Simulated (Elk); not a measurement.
# Magnetic state of FeP from several starts

Aim: find out whether FeP carries moments, and which collinear order costs least.

Main program and level: Elk 11.2.3 (patched build); PBE; all-electron APW+lo, Dirac cores, scalar-relativistic bands.

**Measured values to reproduce.**

For FeP, MnP-type orthorhombic, helimagnetic (earlier literature work), “Anisotropic hyperfine interactions in FeP studied by 57Fe Mossbauer spectroscopy and 31P NMR” (2015, arxiv:1509.06953) quotes earlier work: moment (Fe2 moment in the two-site helical model) 0.46 μB [literature value from one of two magnetic models that the neutron data could not …].

### 1. Starting point

Symmetry: Pnma, No. 62, orthorhombic system. The conventional cell has a = 5.187 Å, b = 3.093 Å, c = 5.793 Å, α = 90.00°, β = 90.00°, γ = 90.00°. Nearest to Fe lie 6 P at 2.26 to 2.35 Å. P has 6 Fe at 2.26 to 2.35 Å nearest. Farther neighbours are not listed.

### 2. Run 1 (ferro ++++)

Parallel moments need no larger cell; this start tests for a ferromagnetic state only.

Moments are seeded by fields in the spheres (the last three columns under atoms), set against the wanted direction and reduced each loop.

elk.in

```
tasks
  0
  33
  73

xctype
  20

rgkmax
  7.0

nempty
  8

swidth
  0.001837

reducebf
  0.5

epsengy
  1e-05

maxscl
  100

lmaxi
  3

spinpol
  .true.

sppath
  './'

avec
  9.80200940843 0.00000000000 0.00000000000
  0.00000000000 5.84492290347 0.00000000000
  0.00000000000 0.00000000000 10.94718343996

atoms
  2
  'Fe.in'
  4
  0.9950000000 0.7500000000 0.2000000000   0.000000 0.000000 -0.140000
  0.0050000000 0.2500000000 0.8000000000   0.000000 0.000000 -0.140000
  0.5050000000 0.2500000000 0.7000000000   0.000000 0.000000 -0.140000
  0.4950000000 0.7500000000 0.3000000000   0.000000 0.000000 -0.140000
  'P.in'
  4
  0.8100000000 0.7500000000 0.5700000000   0.000000 0.000000 0.000000
  0.1900000000 0.2500000000 0.4300000000   0.000000 0.000000 0.000000
  0.6900000000 0.2500000000 0.0700000000   0.000000 0.000000 0.000000
  0.3100000000 0.7500000000 0.9300000000   0.000000 0.000000 0.000000

ngridk
  8 12 6

plot3d
  0 0 0
  1 0 0
  0 1 0
  0 0 1
  26 16 29
```

Command:

```console
$ OMP_NUM_THREADS=16 elk
```

The next run changes these lines of the input before it:

```diff
@@ -2,4 +2,2 @@
   0
-  33
-  73
 
@@ -45,5 +43,5 @@
   0.9950000000 0.7500000000 0.2000000000   0.000000 0.000000 -0.140000
-  0.0050000000 0.2500000000 0.8000000000   0.000000 0.000000 -0.140000
+  0.0050000000 0.2500000000 0.8000000000   0.000000 0.000000 0.140000
   0.5050000000 0.2500000000 0.7000000000   0.000000 0.000000 -0.140000
-  0.4950000000 0.7500000000 0.3000000000   0.000000 0.000000 -0.140000
+  0.4950000000 0.7500000000 0.3000000000   0.000000 0.000000 0.140000
   'P.in'
@@ -57,8 +55 @@
   8 12 6
-
-plot3d
-  0 0 0
-  1 0 0
-  0 1 0
-  0 0 1
-  26 16 29
```

The next run changes these lines of the input before it:

```diff
@@ -15,5 +15,2 @@
 
-reducebf
-  0.5
-
 epsengy
@@ -26,5 +23,2 @@
   3
-
-spinpol
-  .true.
 
@@ -42,6 +36,6 @@
   4
-  0.9950000000 0.7500000000 0.2000000000   0.000000 0.000000 -0.140000
-  0.0050000000 0.2500000000 0.8000000000   0.000000 0.000000 0.140000
-  0.5050000000 0.2500000000 0.7000000000   0.000000 0.000000 -0.140000
-  0.4950000000 0.7500000000 0.3000000000   0.000000 0.000000 0.140000
+  0.9950000000 0.7500000000 0.2000000000   0.000000 0.000000 0.000000
+  0.0050000000 0.2500000000 0.8000000000   0.000000 0.000000 0.000000
+  0.5050000000 0.2500000000 0.7000000000   0.000000 0.000000 0.000000
+  0.4950000000 0.7500000000 0.3000000000   0.000000 0.000000 0.000000
   'P.in'
```

What does the calculation give for the largest site moment?

Opposed moments of equal size cancel, so the cell has no net moment. Symmetry leaves 2 kinds of site among the 8 atoms, and equivalent atoms carry values of equal size. The lowest state found is antiferromagnetic, reached from the start antiferro +-+-, with moments up to 0.726 μB.

| Property | Result |
| --- | --- |
| lowest state found | antiferromagnetic (started as antiferro +-+-) |
| largest site moment | 0.726 μB |
| next state | ferromagnetic, 17.5 meV a seeded atom higher |
| energy gained by spin polarisation | 44.0 meV a seeded atom |

The next state costs 18 meV a seeded atom. This is the lowest of 3 finished starts, no proof of the ground state. Computed site moments are spin alone, inside the muffin-tin sphere; measured ones also hold the orbital part and what lies outside the sphere, and fluctuations can lower them.

Comparison with the measured values:

| quantity | measured | PBE |
| --- | --- | --- |
| moment (Fe) (μB) | 0.46 | 0.73 (+57.9 %) |

Measured values from arxiv:1509.06953 (2015).

**Verdict.** The moment is off by +57.9 %. No cell relaxation is part of this session.

Measured cost of this study's runs, whether or not they are used above (Elk, FeP, 8 atoms, k-mesh 8×12×6), all on 16 threads of Arm Neoverse V1, shared host:

| level | runs | wall time |
| --- | --- | --- |
| PBE, LAPW, spin-polarised | 3 | 2.8 to 8.9 min each |
| PBE, LAPW | 1 | 54 s |

[Logs and program files are shortened in this print: banners, set-up blocks, solver, clock and traceback lines can be left out without a mark of their own.]

[Logs are printed without paths, hosts, clocks, repeated set-up lines and the standing remarks that a program may print on its own settings, such as how far it seeks lower states.]

[Hosts, paths, dates, database ids (printed as entryN), source tags and the programs' standing remarks are cut or masked in the printed files.]

[Where a cell is said to come from a database of computed structures, the database is the Materials Project.]
